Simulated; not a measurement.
**AlN (P6_3mc): Sb_N, q = −1**

One charge state (−1) of a substitutional impurity in AlN (P6_3mc), run in a cell of 72 host atoms with 1 N taken out and 1 Sb put in.

Main program and level: unnamed code; plane-wave PAW DFT, r2SCAN; relaxation and single points of a defect supercell at fixed charge in a uniform background.

## (1) Set-up

The cell holds 72 atoms: 36 Al, 35 N and 1 Sb. Its edges and angles: a = 9.320 Å, b = 9.320 Å, c = 9.956 Å, α = 90.0°, β = 90.0°, γ = 120.0°. It derives from AlN (space group P6_3mc). Nearest the centre at fractional (0.556, 0.444, 0.440): Sb35 at 0.00 Å, Al26 at 1.89 Å, Al58 at 1.89 Å, Al34 at 1.89 Å, Al33 at 1.90 Å, N28 at 3.07 Å, N32 at 3.07 Å, N60 at 3.07 Å. The cell carries charge −1.

Structure file:

```xyz
72
Lattice="9.3196 0.0000 0.0000 -4.6598 8.0710 0.0000 0.0000 0.0000 9.9565" Properties=species:S:1:pos:R:3 pbc="T T T"
Al    1.5533    0.8968    2.4852
Al    0.0000    1.7936    4.9743
N     1.5533    0.8968    4.3848
N     0.0000    1.7936    1.8957
Al    1.5533    0.8968    7.4634
Al    0.0000    1.7936    9.9525
N     1.5533    0.8968    9.3631
N     0.0000    1.7936    6.8739
Al    0.0000    3.5871    2.4852
Al   -1.5533    4.4839    4.9743
N     0.0000    3.5871    4.3848
N    -1.5533    4.4839    1.8957
Al    0.0000    3.5871    7.4634
Al   -1.5533    4.4839    9.9525
N     0.0000    3.5871    9.3631
N    -1.5533    4.4839    6.8739
Al   -1.5533    6.2774    2.4852
Al   -3.1065    7.1742    4.9743
N    -1.5533    6.2774    4.3848
N    -3.1065    7.1742    1.8957
Al   -1.5533    6.2774    7.4634
Al   -3.1065    7.1742    9.9525
N    -1.5533    6.2774    9.3631
N    -3.1065    7.1742    6.8739
Al    4.6598    0.8968    2.4852
Al    3.1065    1.7936    4.9743
N     4.6598    0.8968    4.3848
N     3.1065    1.7936    1.8957
Al    4.6598    0.8968    7.4634
Al    3.1065    1.7936    9.9525
N     4.6598    0.8968    9.3631
N     3.1065    1.7936    6.8739
Al    3.1065    3.5871    2.4852
Al    1.5533    4.4839    4.9743
Sb    3.1065    3.5871    4.3848
N     1.5533    4.4839    1.8957
Al    3.1065    3.5871    7.4634
Al    1.5533    4.4839    9.9525
N     3.1065    3.5871    9.3631
N     1.5533    4.4839    6.8739
Al    1.5533    6.2774    2.4852
Al    0.0000    7.1742    4.9743
N     1.5533    6.2774    4.3848
N     0.0000    7.1742    1.8957
Al    1.5533    6.2774    7.4634
Al    0.0000    7.1742    9.9525
N     1.5533    6.2774    9.3631
N     0.0000    7.1742    6.8739
Al    7.7663    0.8968    2.4852
Al    6.2130    1.7936    4.9743
N     7.7663    0.8968    4.3848
N     6.2130    1.7936    1.8957
Al    7.7663    0.8968    7.4634
Al    6.2130    1.7936    9.9525
N     7.7663    0.8968    9.3631
N     6.2130    1.7936    6.8739
Al    6.2130    3.5871    2.4852
Al    4.6598    4.4839    4.9743
N     6.2130    3.5871    4.3848
N     4.6598    4.4839    1.8957
Al    6.2130    3.5871    7.4634
Al    4.6598    4.4839    9.9525
N     6.2130    3.5871    9.3631
N     4.6598    4.4839    6.8739
Al    4.6598    6.2774    2.4852
Al    3.1065    7.1742    4.9743
N     4.6598    6.2774    4.3848
N     3.1065    7.1742    1.8957
Al    4.6598    6.2774    7.4634
Al    3.1065    7.1742    9.9525
N     4.6598    6.2774    9.3631
N     3.1065    7.1742    6.8739
```

Known beforehand: the electronic dielectric constant, (4.49, 4.49, 4.72), and the static one, (8.15, 8.15, 9.65), computed on the host (DFPT, PBEsol, on the r2SCAN cell), and a cell off the functional's own equilibrium shifts the ionic part.

The cell's shortest repeat is 9.3 Å.

The total moment is held at 1 μB.

## (2) Geometry, r2SCAN

Each atom starts 0.05 Å or so off its site in a random direction: a symmetric start keeps its symmetry, and would miss off-centre moves and Jahn–Teller distortions. Forces are taken at one point at (¼, ¼, ¼). The cell holds 1 electron more than the neutral one, with a uniform background that keeps it neutral on the whole. The electron count is odd, so at least one spin is unpaired; this run locks the moment at 1 μB.

Contents of qm1_M1.relax/input.yaml:

```yaml
crystal:
  lattice:
    - [3.10652185, 3.0e-08, 0.0]
    - [-1.55326095, 2.69032682, 0.0]
    - [0.0, 0.0, 4.97823886]
  atoms:
    - { symbol: Al, position: [0.66666667, 0.33333333, 0.49920333] }
    - { symbol: Al, position: [0.33333333, 0.66666667, 0.99920333] }
    - { symbol: "N", position: [0.66666667, 0.33333333, 0.88079667] }
    - { symbol: "N", position: [0.33333333, 0.66666667, 0.38079667] }
  supercell: [3, 3, 2]
  defects: [{ substitution: { at: 34, symbol: Sb } }]
total_charge: -1
basis:
  ecutwfc: 500
  xc_grid: 2
hamiltonian:
  xc: r2scan
  pseudopotentials: { kind: paw, paw: { folder: soft_1 } }
kpoints:
  mp_grid: { grid: [1, 1, 1], shift: [0.25, 0.25, 0.25] }
magnetization:
  spin_polarized: true
  initial_magnetization: 1
  spin_locking: { lock_magnetization: hard }
scf:
  occupations: { method: fixed }
  max_iter: 60
output:
  forces: true
  charged_corrections: { epsilon: [4.49, 4.49, 4.72], static_epsilon: [8.15, 8.15, 9.65] }
relax:
  f_tol: 0.02
  max_steps: 80
  random_displacement: { amplitude: 0.05, seed: 8185 }
checkpoint:
  write: "../qm1_M1.relax.run"
  compress: false
  write_wavefunctions: true
  write_every: 100000
```

Started as:

```bash
> dft run input.yaml --threads 4 --pin off --max-ram 7536MiB --backend cpu --events-out ev --progress --plain --runs-dir out
```

Numbers of over 12 decimals in the logs are rounded to 6 here.

The log of the run:

```text
[... repeated set-up lines and file paths are left out, and long positions are rounded to six places ...]
Warning: This run holds its total moment fixed (magnetization.spin_locking.lock_magnetization: hard) and mixes its density by anderson or broyden (scf.mixing.algorithm, typed or taken by auto). [...]
Engine: dft, aarch64-unknown-linux-gnu
Pseudopotentials: kind: paw
Pseudopotential: Al, paw, valence charge 3, recommended cutoff 500 eV (meta_gga), soft_1/Al.paw
Pseudopotential: N, paw, valence charge 5, recommended cutoff 500 eV (meta_gga), soft_1/N.paw
Pseudopotential: Sb, paw, valence charge 15, recommended cutoff 500 eV (meta_gga), soft_1/Sb.paw
Functional definition: r2SCAN
  parameter k0 = 0.174
  parameter k1 = 0.065
  parameter a1 = 4.9479
  exchange = r2scan_x(k0 = k0, k1 = k1, a1 = a1)
  correlation = r2scan_c
Crystal: 72 atoms, lattice volume = 748.907 Å³
Basis set: ecut = 500 eV, 18913 PW (Γ), exchange–correlation on 144×144×150 points (8 copies of the dense FFT grid, shifted against one another)
Bands: 222, of which v1, the nominal top of the filled ones, is band 150 counted from 1 (149 counted from 0)
Symmetry: 1 space group operations
k-points: 1
Non-local potential: Al, projectors of the file, l = 0: 2, l = 1: 2, l = 2: 1
Non-local potential: N, projectors of the file, l = 0: 2, l = 1: 2, l = 2: 1
Non-local potential: Sb, projectors of the file, l = 0: 2, l = 1: 2, l = 2: 2, l = 3: 1
PAW form: soft (Blöchl's): semilocal exchange-correlation on the pseudo side does not see the compensation charge
PAW frozen core: Al, regenerated for the run's functional (the file was generated under x = pbe(κ = 0.804, μ = 0.219515), c = pbe(β = 0.066725))
PAW frozen core: N, regenerated for the run's functional (the file was generated under x = pbe(κ = 0.804, μ = 0.219515), c = pbe(β = 0.066725))
PAW frozen core: Sb, regenerated for the run's functional (the file was generated under x = pbe(κ = 0.804, μ = 0.219515), c = pbe(β = 0.066725))
PAW one-centre angular grid: Al, 302 points (default); XC on 160 Gauss nodes
PAW one-centre angular grid: N, 302 points (default); XC on 160 Gauss nodes
PAW one-centre angular grid: Sb, 590 points (default); XC on 160 Gauss nodes
Initial density: superposition of atomic densities (chi_scale 0.1, normalization cell, long waves kept (reshape's long-wave potential 0.34 eV rms))
Starting moments: Σ|m| = 1 μB on 72 of 72 sites
Initial wavefunctions: pseudopotential atomic-orbital guess
Functional: x = r2scan, c = r2scan; τ floored in thin density (d = 2e-4 eV/Å³)
SCF iter   1: F=—  HF=-39535.435170 eV  |F-HF|=—  |Δ(HF+E_count)|=         —  Δρ=6.44e-2 (↑6.37e-2 ↓6.44e-2)  dr2=1.55e2  dr2_τ=4.59e0  dr2_m=3.66e-2  M=1.000 μB ∫|m|=1.004 μB  β_m=1.20  ethr=3.10e-3  ⟨swp⟩=5.0  Hψ=1442  notcnv=0  defer=138
preconditioner: auto → Resta (q_TF=auto, 2.341 Å⁻¹)  ε∞=3.3  [insulator: Δε(μ)=0.217 eV  Ē_g=15.134 eV  n_scr=162 (ndim 8)  ℏωp=23.1 eV  f_vac=0.000  ε∞_Penn≈3.3]
spin=Collinear: Resta preconditioning applied to the charge; magnetization (m = ρ↑ − ρ↓) channel mixes plain (no charge-response kernel on spin).
SCF iter   2: F=—  HF=-39506.388800 eV  |F-HF|=—  |Δ(HF+E_count)|=    2.90e1  Δρ=3.40e-2 (↑3.39e-2 ↓3.40e-2)  dr2=4.45e1  dr2_τ=3.40e-1  dr2_m=1.81e-3  M=1.000 μB ∫|m|=1.109 μB  β_m=1.20  ethr=3.10e-3  ⟨swp⟩=3.0  Hψ=763  notcnv=0  defer=140  κ⁻¹=1.0e0(r=1)
SCF iter   3: F=—  HF=-39502.079266 eV  |F-HF|=—  |Δ(HF+E_count)|=    4.31e0  Δρ=1.73e-2 (↑1.73e-2 ↓1.73e-2)  dr2=6.14e0  dr2_τ=5.78e-2  dr2_m=2.20e-3  M=1.000 μB ∫|m|=1.202 μB  β_m=1.20  ethr=3.10e-3  ⟨swp⟩=3.5  Hψ=691  notcnv=0  defer=138  κ⁻¹=6.6e-2(r=2)
SCF iter   4: F=—  HF=-39502.596317 eV  |F-HF|=—  |Δ(HF+E_count)|=   5.17e-1  Δρ=1.13e-2 (↑1.13e-2 ↓1.12e-2)  dr2=1.97e0  dr2_τ=2.75e-2  dr2_m=1.69e-3  M=1.000 μB ∫|m|=1.185 μB  β_m=1.20  ethr=2.05e-3  ⟨swp⟩=3.0  Hψ=506  notcnv=0  defer=137  κ⁻¹=8.4e-3(r=3)
SCF iter   5: F=—  HF=-39502.706208 eV  |F-HF|=—  |Δ(HF+E_count)|=   1.10e-1  Δρ=2.25e-3 (↑2.07e-3 ↓2.25e-3)  dr2=1.76e-1  dr2_τ=1.28e-3  dr2_m=8.54e-4  M=1.000 μB ∫|m|=1.172 μB  β_m=1.20  ethr=6.58e-4  ⟨swp⟩=3.0  Hψ=616  notcnv=0  defer=140  κ⁻¹=3.6e-4(r=4)
SCF iter   6: F=—  HF=-39502.717112 eV  |F-HF|=—  |Δ(HF+E_count)|=   1.09e-2  Δρ=7.75e-4 (↑7.58e-4 ↓7.75e-4)  dr2=1.03e-2  dr2_τ=1.72e-4  dr2_m=1.10e-3  M=1.000 μB ∫|m|=1.148 μB  β_m=1.20  ethr=5.89e-5  ⟨swp⟩=3.5  Hψ=614  notcnv=0  defer=141  κ⁻¹=1.1e-4(r=5)
SCF iter   7: F=—  HF=-39502.726208 eV  |F-HF|=—  |Δ(HF+E_count)|=   9.10e-3  Δρ=4.95e-4 (↑4.95e-4 ↓4.48e-4)  dr2=6.11e-3  dr2_τ=5.51e-5  dr2_m=1.85e-4  M=1.000 μB ∫|m|=1.145 μB  β_m=1.20  ethr=3.44e-6  ⟨swp⟩=3.0  Hψ=604  notcnv=0  defer=141  κ⁻¹=3.3e-5(r=6)
SCF iter   8: F=—  HF=-39502.726544 eV  |F-HF|=—  |Δ(HF+E_count)|=   3.36e-4  Δρ=3.39e-4 (↑3.39e-4 ↓3.36e-4)  dr2=2.31e-3  dr2_τ=3.12e-5  dr2_m=1.43e-5  M=1.000 μB ∫|m|=1.148 μB  β_m=1.20  ethr=2.04e-6  ⟨swp⟩=2.5  Hψ=669  notcnv=0  defer=141  κ⁻¹=9.0e-6(r=7)
SCF iter   9: F=—  HF=-39502.726874 eV  |F-HF|=—  |Δ(HF+E_count)|=   3.30e-4  Δρ=1.50e-4 (↑1.45e-4 ↓1.50e-4)  dr2=4.53e-4  dr2_τ=5.38e-6  dr2_m=1.35e-5  M=1.000 μB ∫|m|=1.147 μB  β_m=1.20  ethr=7.74e-7  ⟨swp⟩=3.0  Hψ=612  notcnv=0  defer=141  κ⁻¹=2.3e-6(r=8)
SCF iter  10: F=—  HF=-39502.727019 eV  |F-HF|=—  |Δ(HF+E_count)|=   1.44e-4  Δρ=5.96e-5 (↑5.92e-5 ↓5.96e-5)  dr2=8.73e-5  dr2_τ=7.43e-7  dr2_m=3.17e-6  M=1.000 μB ∫|m|=1.146 μB  β_m=1.20  ethr=1.52e-7  ⟨swp⟩=2.5  Hψ=531  notcnv=0  defer=141  κ⁻¹=2.3e-6(r=8)
SCF iter  11: F=—  HF=-39502.727056 eV  |F-HF|=—  |Δ(HF+E_count)|=   3.71e-5  Δρ=2.72e-5 (↑2.72e-5 ↓2.56e-5)  dr2=2.39e-5  dr2_τ=1.64e-7  dr2_m=3.13e-7  M=1.000 μB ∫|m|=1.146 μB  β_m=1.20  ethr=2.92e-8  ⟨swp⟩=2.5  Hψ=607  notcnv=0  defer=141  κ⁻¹=3.4e-6(r=8)
SCF iter  12: F=—  HF=-39502.727058 eV  |F-HF|=—  |Δ(HF+E_count)|=   2.58e-6  Δρ=1.40e-5 (↑1.37e-5 ↓1.40e-5)  dr2=6.84e-6  dr2_τ=5.20e-8  dr2_m=4.31e-8  M=1.000 μB ∫|m|=1.146 μB  β_m=1.20  ethr=3.34e-9  ⟨swp⟩=4.5  Hψ=1270  notcnv=0  κ⁻¹=1.9e-6(r=8)
SCF iter  13: F=-39502.727058 eV  HF=-39502.727058 eV  |F-HF|=1.89e-7  |Δ(HF+E_count)|=   2.15e-8  Δρ=6.79e-6 (↑6.36e-6 ↓6.79e-6)  dr2=9.56e-7  dr2_τ=1.40e-8  dr2_m=2.22e-8  M=1.000 μB ∫|m|=1.146 μB  ethr=2.29e-9  ⟨swp⟩=4.0  Hψ=1121  notcnv=0
SCF 1 converged in 13 iterations: F = -39502.727058 eV  dr2 = 9.56e-7
  greatest PAW one-centre occupation: 0.996 electrons in one spin orbital (limit 2), on the Sb atom at site 34 (counted from 0), in its partial waves of l = 2
[...]
SCF iter   2: F=—  HF=-39519.040527 eV  |F-HF|=—  |Δ(HF+E_count)|=   3.50e-5  Δρ=9.24e-5 (↑9.24e-5 ↓9.20e-5)  dr2=2.91e-4  dr2_τ=9.07e-7  dr2_m=5.93e-8  M=1.000 μB ∫|m|=1.107 μB  β_m=1.20  ethr=1.97e-7  ⟨swp⟩=2.0  Hψ=685  notcnv=0  defer=141  κ⁻¹=1.0e0(r=1)
SCF iter   3: F=—  HF=-39519.040475 eV  |F-HF|=—  |Δ(HF+E_count)|=   5.17e-5  Δρ=4.90e-5 (↑4.89e-5 ↓4.90e-5)  dr2=6.99e-5  dr2_τ=3.42e-7  dr2_m=1.19e-8  M=1.000 μB ∫|m|=1.107 μB  β_m=1.20  ethr=9.72e-8  ⟨swp⟩=3.0  Hψ=633  notcnv=0  defer=130  κ⁻¹=1.5e-1(r=2)
SCF iter   4: F=—  HF=-39519.039974 eV  |F-HF|=—  |Δ(HF+E_count)|=   5.02e-4  Δρ=2.00e-5 (↑1.97e-5 ↓2.00e-5)  dr2=8.40e-6  dr2_τ=7.25e-8  dr2_m=7.00e-9  M=1.000 μB ∫|m|=1.107 μB  β_m=1.20  ethr=2.34e-8  ⟨swp⟩=2.0  Hψ=563  notcnv=0  defer=130  κ⁻¹=5.8e-3(r=3)
SCF iter   5: F=—  HF=-39519.039975 eV  |F-HF|=—  |Δ(HF+E_count)|=   1.02e-6  Δρ=7.53e-6 (↑7.53e-6 ↓7.39e-6)  dr2=1.10e-6  dr2_τ=8.20e-9  dr2_m=2.02e-9  M=1.000 μB ∫|m|=1.107 μB  β_m=1.20  ethr=2.81e-9  ⟨swp⟩=2.0  Hψ=546  notcnv=0  defer=130  κ⁻¹=3.1e-4(r=4)
SCF iter   6: F=—  HF=-39519.039975 eV  |F-HF|=—  |Δ(HF+E_count)|=   1.54e-7  Δρ=2.39e-6 (↑2.30e-6 ↓2.39e-6)  dr2=1.15e-7  dr2_τ=1.37e-9  dr2_m=2.68e-9  M=1.000 μB ∫|m|=1.107 μB  β_m=1.20  ethr=3.67e-10  ⟨swp⟩=2.0  Hψ=613  notcnv=0  defer=130  κ⁻¹=1.1e-4(r=5)
SCF iter   7: F=-39519.039975 eV  HF=-39519.039975 eV  |F-HF|=1.16e-8  |Δ(HF+E_count)|=   6.31e-8  Δρ=1.11e-6 (↑1.08e-6 ↓1.11e-6)  dr2=2.71e-8  dr2_τ=2.38e-10  dr2_m=1.21e-10  M=1.000 μB ∫|m|=1.107 μB  ethr=3.34e-11  ⟨swp⟩=3.0  Hψ=1050  notcnv=0
SCF 8 converged in 7 iterations: F = -39519.039975 eV  dr2 = 2.71e-8
relax step   8: F+E_penalty+E_count = -39519.03997508 eV  Δ(F+E_penalty+E_count) = -6.232e-4 eV  max|allowed force component| = 1.062e-2 eV/Å  Δτ_max = 0.0077 Å  (7 SCF iters, accepted)
NSCF: frozen V_eff on 1 k-points
the band table was solved once a step of the walk had ended and its energy, with any forces and stress, was formed, with the checks that follow a solve (2390 applications of the Hamiltonian). They found nothing against the state; [...]
iter 1 solved again at ethr=9.03e-12 eV; its pass at ethr=3.10e-3 eV (dr2=2.70e-8 eV) is discarded
SCF iter   1: F=—  HF=-39519.039975 eV  |F-HF|=—  |Δ(HF+E_count)|=         —  Δρ=1.11e-6 (↑1.08e-6 ↓1.11e-6)  dr2=2.71e-8  dr2_τ=2.38e-10  dr2_m=1.20e-10  M=1.000 μB ∫|m|=1.107 μB  β_m=1.20  ethr=9.03e-12  ⟨swp⟩=1.0  Hψ=1238  notcnv=0
SCF iter   2: F=-39519.039975 eV  HF=-39519.039975 eV  |F-HF|=7.97e-9  |Δ(HF+E_count)|=   8.67e-9  Δρ=8.12e-7 (↑8.08e-7 ↓8.12e-7)  dr2=1.40e-8  dr2_τ=1.15e-10  dr2_m=6.82e-12  M=1.000 μB ∫|m|=1.107 μB  ethr=9.03e-12  ⟨swp⟩=3.0  Hψ=970  notcnv=0
SCF 9 converged in 2 iterations: F = -39519.039975 eV  dr2 = 1.40e-8
NSCF: frozen V_eff on 1 k-points
the band table was solved once a step of the walk had ended and its energy, with any forces and stress, was formed, with the checks that follow a solve (1585 applications of the Hamiltonian). They found nothing against the state; [...]
SCF converged after 2 iterations
Stability not checked: this state was not tested for a lower state beside it, because the mixer in use, unlike msr1, does not test its closes by its own steps (another_mixer; see scf.mixing.algorithm and scf.lower_state_search)
Magnetization: 1.0000 μB (150.0000 up, 149.0000 down)
Absolute magnetization: 1.1134 μB (∫|ρ↑−ρ↓|, with the PAW one-centre terms)
Spin contamination: 0.0036 ħ² per cell (⟨S²⟩ above its minimum at these occupations)
Per-site moments (μB) at R_I (Å): [(6.024687411335249e-5, 0.779533), (9.54360555147662e-5, 0.780741), (0.000428443, 0.763453), [... 69 left out ...]
Free energy (F): -39519.039975 eV
Harris-Foulkes:  -39519.039975 eV  (|F-HF|=7.97e-9)
Internal energy: -39519.039975 eV  (E = F + TS)
E sigma→0 (E₀):  -39519.039975 eV
Fermi energy:    11.111981 (↑ 11.111981, ↓ 9.019918) eV
--- Per-component energies (eV) ---
  E_band       = 353.304079
  E_kinetic    = 5769.765718
  E_local      = -9026.357322  (includes V_loc(G=0)·N_el)
  E_nonlocal   = 1940.555798
  E_hartree    = 3488.687065
  E_xc         = -3521.387472
  E_vxc        = -4287.652975  (∫ρ·V_xc dr)
  E_paw        = -26226.500879  (= ΣΔE_a)
  E_vpaw       = -1248.790877  (= ΣTr[D̂ρ^β])
  E_aug_tail   = 0.000263  (compensation charges beyond the density's cutoff)
  E_vtau       = 228.409081  (kinetic-family band-sum trace: ∫τ·v_τ [+ j·A + Jᵃ·Aᵃ] dr)
  E_ewald      = -11941.110543
  E_core_change = -2.692603  (= ΣΔE_core)
  E_smearing   = -0.000000  (= −TS)
  E_closure    = -0.000000  (closes the sum)
  E_deformation_potential = -17.700597  (in the stress; not in F)
  Σ components = -39519.039975   (vs F -39519.039975, Δ=0.00e0)
--- Forces (eV/Å), atoms counted from 1 ---
  atom   1  Al     0.00404904     0.00053920    -0.00119913
  atom   2  Al     0.00275809     0.00054113    -0.00110363
  [... 23 atoms left out ...]
  atom  26  Al     0.00146135     0.00967464    -0.00889819
  [... 1 atom left out ...]
  atom  28  N     -0.00194999    -0.00253019    -0.00218562
  [... 3 atoms left out ...]
  atom  32  N     -0.00353811    -0.00006131     0.00560441
  atom  33  Al    -0.00023901    -0.00064473    -0.00424897
  atom  34  Al     0.00942089    -0.00586980    -0.00790349
  atom  35  Sb    -0.00544828    -0.00123088    -0.00055336
  [... 4 atoms left out ...]
  atom  40  N     -0.00161113    -0.00168892     0.00246362
  [... 17 atoms left out ...]
  atom  58  Al    -0.00016460    -0.00114985    -0.00937174
  [... 1 atom left out ...]
  atom  60  N      0.00063683     0.00037404    -0.01063116
  [... 3 atoms left out ...]
  atom  64  N     -0.00473758    -0.00243053     0.00252305
  [... 8 atoms left out ...]
  max |Σ_I F_I| component: 1.99e-3 eV/Å
--- Charged-cell corrections in eV (Makov–Payne, q = -1.000 e, ε = [8.150, 8.150, 9.650]) ---
  F (periodic)     = -39519.039975  (uncorrected; the corrections below are reported, never added to it)
  E_corr1          = +0.262777  (monopole, q²α_M/2ε̄L, of the cell on which ε is isotropic)
  F Makov-Payne    = -39518.777198  (F + E_corr1; no measured alignment; for a localised charge, not one spread in a band: unchecked)
  no potential alignment in this run, which stands beside a crystal: run the host's input off dft write-host-input, and read the two finished runs by dft place-levels (neither reads a slab, a wire or a sheet, whose cell leaves a vacuum)
--- Band table (eV) ---
  k-point 0 ↑: bands = ["-18.2411", "-18.2352", "-18.2182", "-18.1679", [... 214 left out ...] "18.3014", "18.4209", "18.5742", "18.7071"]
  k-point 0 ↓: bands = ["-18.2413", "-18.2352", "-18.2182", "-18.1682", [... 214 left out ...] "18.3183", "18.4409", "18.5944", "18.7352"]
--- Relaxed structure (8 steps of the walk, 8 accepted, 0 SCFs on fresh bases) ---
  F+E_penalty+E_count = -39519.03997508 eV   max|allowed force component| = 1.062e-2 eV/Å
  atoms:
    - { symbol: Al, position: [0.223365, 0.110026, 0.251784] }
    - { symbol: Al, position: [0.111740, 0.222762, 0.498992] }
    [... 23 atoms left out ...]
    - { symbol: Al, position: [0.420490, 0.178746, 0.515883] }
    [... 1 atom left out ...]
    - { symbol: N, position: [0.439025, 0.212023, 0.176103] }
    [... 3 atoms left out ...]
    - { symbol: N, position: [0.439378, 0.212529, 0.703539] }
    - { symbol: Al, position: [0.556064, 0.444773, 0.193432] }
    - { symbol: Al, position: [0.420841, 0.576030, 0.516004] }
    - { symbol: Sb, position: [0.567792, 0.451109, 0.434425] }
    [... 4 atoms left out ...]
    - { symbol: N, position: [0.439427, 0.560084, 0.703537] }
    [... 17 atoms left out ...]
    - { symbol: Al, position: [0.843297, 0.588498, 0.521186] }
    [... 1 atom left out ...]
    - { symbol: N, position: [0.788042, 0.560581, 0.172328] }
    [... 3 atoms left out ...]
    - { symbol: N, position: [0.784438, 0.558990, 0.710000] }
    [... 8 atoms left out ...]
```

Wall time 4 min (4 threads of Arm Neoverse V2, shared host); peak memory 2.7 GiB.

Relaxation path:

```tsv
step	energy less that of the first step (eV)	largest force component (eV/Å)
1	0.0000	17.6356
2	-9.9775	7.4943
3	-14.7536	2.6854
4	-16.1956	0.7319
5	-16.2941	0.3824
6	-16.3084	0.1475
7	-16.3123	0.0433
8	-16.3129	0.0106
```

The atoms that moved most (Å, from the sites as typed, ahead of the random displacement, the mean shift of all atoms taken out):

```tsv
atom	dx	dy	dz	length
Al58	0.456	0.263	0.216	0.569
Al33	0.002	0.000	-0.558	0.558
Al34	-0.316	0.162	0.165	0.392
Al26	-0.022	-0.354	0.163	0.390
N64	0.045	0.025	0.196	0.203
N60	0.071	0.037	-0.179	0.196
N28	-0.004	-0.085	-0.141	0.165
N36	-0.071	0.035	-0.140	0.161
```

The largest force component ends at 0.0106 eV/Å, within the tolerance of 0.02 eV/Å. The energy fell by 16.31 eV, counted from the randomly displaced start.

Neighbours of Sb35 at the end:

```tsv
atom	distance (Å)
Al34	2.342
Al26	2.345
Al58	2.386
Al33	2.401
Al37	3.069
N67	3.107
N59	3.108
N60	3.158
N27	3.177
N43	3.179
N36	3.209
N28	3.217
```

[end of part 1 of 2]

[Logs are printed without paths, hosts, clocks, repeated set-up lines and the standing remarks that a program may print on its own settings, such as how far it seeks lower states.]

[Hosts, paths, dates, database ids (printed as entryN), source tags and the programs' standing remarks are cut or masked in the printed files.]

[A defect's name tells the site on which it was built; relaxed atoms can leave that site.]

[For some hosts the program warned that the k-mesh of the response run may be too coarse for force constants and the static dielectric constant; such warnings are not shown here.]
